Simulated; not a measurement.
# Li (Lithium, Im-3m) at temperature and pressure

Aim: how pressure changes the thermal expansion of Lithium.

Method: DFT RPBE, scalar-relativistic, plane waves, PAW.

Report form: the programs' logs are mostly left out.

### Step 1. Starting point

It takes space group Im-3m (No. 229, cubic). Conventional cell: a = 3.509 Å, b = 3.509 Å, c = 3.509 Å, α = 90.00°, β = 90.00°, γ = 90.00°. Li has 8 Li at 3.04 Å nearest.

### Step 2. Probe on a coarse mesh

A cheap single point shows whether the cell is a metal or an insulator and how far it is from rest; that sets the k-mesh and the occupations of what follows.

input.yaml reads:

```yaml
crystal:
  lattice:
    - [-1.75465, 1.75465, 1.75465]
    - [1.75465, -1.75465, 1.75465]
    - [1.75465, 1.75465, -1.75465]
  atoms:
    - { symbol: Li, position: [0.0, 0.0, 0.0] }
kpoints:
  mp_grid: { grid: [8, 8, 8] }
hamiltonian:
  xc: rpbe
scf:
  occupations: { method: gaussian, width: 0.1 }
  lower_state_search: "off"
output:
  forces: true
  stress: true
  eigenvalues: true
```

Run with:

```console
$ dft run input.yaml --threads 8 --pin off --max-ram 16384MiB --backend cpu --events-out ev --progress --plain --runs-dir out
```

Run time: 0.18 s. Hardware: 8 threads of Arm Neoverse V1, shared host; peak memory 0.24 GiB; 0.61 s of CPU time.

Numbers from this step:

| Quantity | Value |
| --- | --- |
| pressure | -0.2771 GPa |
| volume per atom | 21.61 Å³/atom |
| gap on the k-mesh | 0 eV |

The start is under -0.28 GPa at this level and looks like a metal on this mesh.

### Step 3. Finding the static equilibrium

The vibrations must be taken about the equilibrium of this functional, not about the starting cell, so the structure is relaxed.

input.yaml, the sections that differ from step 2:

```yaml
kpoints:
  mp_grid: { grid: [16, 16, 16] }
relax:
  adjacent_minimum: "off"
  f_tol: 0.005
  max_steps: 80
  cell: { stress_tol: 0.05 }
# crystal, hamiltonian, scf, output: as in step 2
```

Elapsed: 1.1 s, on 8 threads; peak memory 0.29 GiB; 6.2 s of CPU time.

Relaxation path:

```
step  energy less that of the first step (eV)  largest force component (eV/Å)  pressure (GPa)  volume (Å³)
   1                                   0.0000                          0.0000           -0.32        21.61
   2                                  -0.0004                          0.0000           -0.18        21.38
   3                                  -0.0005                          0.0000            0.01        21.07
  4*                                  -0.0005                          0.0000            0.01        21.07
```

Relaxation steps marked * repeat the geometry before them on a plane-wave basis chosen anew for their cell, so energy and pressure can jump there.

```
conventional cell, symmetrised  before  after  change
                         a (Å)   3.509  3.480  -0.8 %
                         b (Å)   3.509  3.480  -0.8 %
                         c (Å)   3.509  3.480  -0.8 %
              volume (Å³/atom)   21.61  21.07  -2.5 %
```

Final coordinates:

```xyz
1
Lattice="-1.7399 1.7399 1.7399 1.7399 -1.7399 1.7399 1.7399 1.7399 -1.7399" Properties=species:S:1:pos:R:3 pbc="T T T"
Li    0.0000    0.0000    0.0000
```

This step gave:

- pressure: 0.005689 GPa
- volume per atom: 21.07 Å³/atom

The relaxation ends with a pressure of 0.01 GPa.

### Step 4. Other settings for the ground state

One run with other settings shows how much the ground state depends on them.

This step: DFT RPBE, scalar-relativistic, plane waves, PAW; settings changed.

Edit input.yaml of step 3 so:

```diff
@@ -16,4 +16,4 @@
   forces: true
+  eigenvalues: true
   stress: true
-  eigenvalues: true
 relax:
@@ -23 +23,3 @@
   cell: { stress_tol: 0.05 }
+basis:
+  ecutwfc: "300 eV"
```

Wall time 0.86 s (8 threads); peak memory 0.27 GiB; 4.6 s of CPU time.

The run finished with changed settings (basis.ecutwfc = "300 eV"); it serves as a test.

### Step 5. Tight relaxation

The thresholds are tightened for a last relaxation ahead of the phonons, and where mesh or smearing change with them the cell follows.

This step: DFT RPBE, scalar-relativistic, plane waves, PAW.

input.yaml reads:

```yaml
crystal:
  lattice:
    - [-1.7398501666, 1.7398501666, 1.7398501666]
    - [1.7398501666, -1.7398501666, 1.7398501666]
    - [1.7398501666, 1.7398501666, -1.7398501666]
  atoms:
    - { symbol: Li, position: [0.0, 0.0, 0.0] }
kpoints:
  mp_grid: { grid: [16, 16, 16] }
hamiltonian:
  xc: rpbe
scf:
  occupations: { method: methfessel_paxton, width: 0.2 }
  lower_state_search: "off"
output:
  forces: true
  stress: true
  eigenvalues: true
relax:
  adjacent_minimum: "off"
  f_tol: 0.001
  max_steps: 60
  cell: { stress_tol: 0.01 }
```

Wall time 0.63 s (8 threads); peak memory 0.29 GiB; 3.3 s of CPU time.

Little changed from the start: no atom moved by 0.005 Å and no cell edge by 0.1 %.

This step gave:

| Property | Result |
| --- | --- |
| pressure | 0.002344 GPa |

The residual pressure is 0.0023 GPa, small enough for phonons.

### Step 6. Relaxation under pressure

The study at pressure needs a start near its own equilibrium, so the cell is first relaxed to that pressure.

Edit input.yaml of step 5 so:

```diff
@@ -22,2 +22,2 @@
   max_steps: 60
-  cell: { stress_tol: 0.01 }
+  cell: { stress_tol: 0.05, p_target: 5.0 }
```

Wall time 1.4 s (8 threads); peak memory 0.29 GiB; 7.8 s of CPU time.

Step by step:

```
step  energy less that of the first step (eV)  largest force component (eV/Å)  pressure (GPa)  volume (Å³)
   1                                   0.0000                          0.0000            0.00        21.07
   2                                   0.0211                          0.0000            2.57        18.13
   3                                   0.0741                          0.0000            5.75        16.02
   4                                   0.0599                          0.0000            4.98        16.45
  5*                                   0.0600                          0.0000            4.98        16.45
```

Relaxation steps marked * repeat the geometry before them on a plane-wave basis chosen anew for their cell, so energy and pressure can jump there.

```
conventional cell, symmetrised  before  after   change
                         a (Å)   3.480  3.204   -7.9 %
                         b (Å)   3.480  3.204   -7.9 %
                         c (Å)   3.480  3.204   -7.9 %
              volume (Å³/atom)   21.07  16.45  -21.9 %
```

Final coordinates:

```
Li
1.0
    -1.60211    1.60211    1.60211
     1.60211   -1.60211    1.60211
     1.60211    1.60211   -1.60211
Li
1
Direct
  0.00000 0.00000 0.00000
```

Numbers from this step:

```yaml
pressure: 4.983 GPa
volume_per_atom: 16.45 Å³/atom
```

The cell shrank by 21.9 % in volume.

### Step 7. Phonons on strained cells

The study relaxes the crystal at several strains, solves the phonons on some of them and minimises the free energy at each temperature (static energy, vibrations, the electrons in a metal, and PV under a set pressure); the q-mesh sets how far the force constants reach.

input.yaml, the sections that differ from step 6:

```yaml
crystal:
  lattice:
    - [-1.6021111805, 1.6021111805, 1.6021111805]
    - [1.6021111805, -1.6021111805, 1.6021111805]
    - [1.6021111805, 1.6021111805, -1.6021111805]
  atoms:
    - { symbol: Li, position: [0.0, 0.0, 0.0] }
output:
  eigenvalues: true
phonons:
  method: dfpt
  qmesh: [4, 4, 4]
  temperatures: { t_max: 400.0, t_step: 25 }
  thermal_expansion: { pressure: 5.0 }
# kpoints, hamiltonian, scf: as in step 6
# relax: removed
```

Run time: 22 s. Hardware: 8 threads; peak memory 1.1 GiB.

The run ended with an error.

The program's message: “vibrations stand at or below zero in cell 4 (0.281 modes a cell, the lowest at -17.0 cm⁻¹): the crystal is at no minimum there, or its k-points are too few: type the crystal that it becomes, another p …”

### Step 8. Phonons of the refused cell

The study refused this cell, so its phonons are run alone to see which modes are imaginary.

input.yaml, the sections that differ from step 7:

```yaml
phonons:
  method: dfpt
  qmesh: [4, 4, 4]
  temperatures: { t_max: 1000, t_step: 50 }
  qpath:
    path:
      - [[0.0, 0.0, 0.0], [0.5, -0.5, 0.5], [0.0, 0.0, 0.5], [0.0, 0.0, 0.0], [0.25, 0.25, 0.25], [0.5, -0.5, 0.5]]
      - [[0.25, 0.25, 0.25], [0.0, 0.0, 0.5]]
    npoints: 10
# crystal, kpoints, hamiltonian, scf, output: as in step 7
```

It took 13 s on 8 threads; peak memory 0.97 GiB; 85 s of CPU time.

This step gave:

| Item | Value |
| --- | --- |
| Γ frequencies | 0, 0, 0 cm⁻¹ (negative: imaginary) |
| lowest frequency on the path | -28.57 cm⁻¹ |
| highest frequency | 423.6 cm⁻¹ |

No LO-TO term. The phonon branches at the labelled points (cm⁻¹):

```
    point  branch 1  branch 2  branch 3
        Γ         0         0         0
  halfway       254       254       288
        H       395       395       395
  halfway       265       328       399
        N       -17       184       424
  halfway       -10       134       288
        Γ         0         0         0
  halfway       171       171       322
        P       337       337       337
  halfway       185       384       384
        H       395       395       395
jump to P       337       337       337
  halfway       198       285       413
        N       -17       184       424
```

Tetrahedra on 28 28 28, mean over bins of 5 cm⁻¹. Phonon density of states against wavenumber; read off at these points:

```
wavenumber (cm⁻¹)  phonon density of states (1/cm⁻¹/cell)
              -28                                  1.0e-5
              -18                                  1.9e-4
               -2                                  4.8e-4
                8                                  5.9e-4
               22                                  9.8e-4
               32                                 0.00154
               48                                 0.00247
               58                                 0.00288
               68                                 0.00342
               82                                 0.00419
               92                                 0.00486
              108                                 0.00585
              118                                 0.00667
              132                                 0.00795
              142                                 0.00868
              152                                 0.00748
              168                                 0.00681
              178                                 0.00685
              192                                 0.00767
              202                                 0.00754
              218                                 0.00738
              228                                 0.00726
              242                                 0.00723
              252                                 0.00727
              262                                 0.00729
              278                                 0.00741
              288                                 0.00753
              302                                 0.00781
              312                                 0.00796
              328                                 0.00834
              338                                 0.00849
              348                                 0.00854
              362                                 0.00932
              372                                  0.0103
              388                                  0.0188
              392                                  0.0235
              398                                  0.0177
              412                                 0.00896
              422                                 0.00266
```

Lowest modes at the softest wavevector of the mesh; phase exp(i q.(R + tau)). Modes at q = (0.500, 0.500, 0.000) (negative means imaginary):

```
mode  frequency (cm⁻¹)
   1             -17.2
   2             184.2
   3             423.6
```

Displacements in mode 1 (-17.2 cm⁻¹), the largest set to 1, in the home cell:
```
Li1 1.00 1.00 0.00
```

Displacements in mode 3 (423.6 cm⁻¹), the largest set to 1, in the home cell:
```
Li1  1.00 -1.00  0.00
```

The modes, Li has structure finer than the step of the table below, so its rows give means over 10 cm⁻¹, whole bins alone (the curve runs from -38.4 to 446 cm⁻¹). Peaks (cm⁻¹: height): 83.4: 0.00698, 144.3: 0.00951, 187.0: 0.00894, 272.3: 0.00882, 342.3: 0.0102, 391.0: 0.0210.

Phonopy on the run's constants, 21x21x21 mesh, Gaussian sigma 3.5 cm⁻¹. Modes, Li against wavenumber; means over each step:

```
wavenumber (cm⁻¹)  modes, Li (1/cm⁻¹/cell)
              -30                   2.3e-4
              -20                   3.4e-4
              -10                   2.0e-4
                0                   7.5e-5
               10                   7.3e-4
               20                  0.00105
               30                  0.00108
               40                  0.00216
               50                  0.00353
               60                  0.00268
               70                  0.00241
               80                  0.00525
               90                  0.00473
              100                  0.00399
              110                  0.00747
              120                  0.00651
              130                  0.00773
              140                  0.00830
              150                  0.00802
              160                  0.00736
              170                  0.00561
              180                  0.00789
              190                  0.00828
              200                  0.00691
              210                  0.00719
              220                  0.00736
              230                  0.00763
              240                  0.00716
              250                  0.00736
              260                  0.00632
              270                  0.00809
              280                  0.00797
              290                  0.00653
              300                  0.00778
              310                  0.00869
              320                  0.00770
              330                  0.00779
              340                  0.00957
              350                  0.00757
              360                  0.00982
              370                  0.00983
              380                   0.0125
              390                   0.0195
              400                   0.0157
              410                   0.0101
              420                  0.00503
              430                   4.2e-4
              440                   8.5e-7
```

The lowest solved frequency is -17.2 cm⁻¹, so the cell is unstable here and gives no valid free energy.

### Step 9. What came out

- lowest frequency at the solved wavevectors, cell at 5 GPa: -17.2 cm⁻¹

**Reading.** With imaginary harmonic modes at the relaxed cell the quasi-harmonic free energy is undefined, so no expansion is obtained for this phase at this level. The softest solved mode is 17i cm⁻¹ at q = (0, 0, -0.5), and 2 of 8 solved wavevectors carry a mode beyond 8i cm⁻¹. This is the cell at 5 GPa, not the one at ambient pressure. In a metal soft modes also hang on the k-mesh and the smearing, which were not converged here. The cell of these runs is 24 % smaller in volume than the database cell, so they may describe another state of the crystal than the one measured.

[Logs are printed without paths, hosts, clocks, repeated set-up lines and the standing remarks that a program may print on its own settings, such as how far it seeks lower states.]

[Hosts, paths, dates, database ids (printed as entryN), source tags and the programs' standing remarks are cut or masked in the printed files.]

[A step with changed settings may run another functional than the one named; its input shows which.]

[Pressures of single members of a volume series are the stress at the run's cutoff; with an incomplete basis they can lie off −dE/dV of the same runs, and they are not shown converged.]
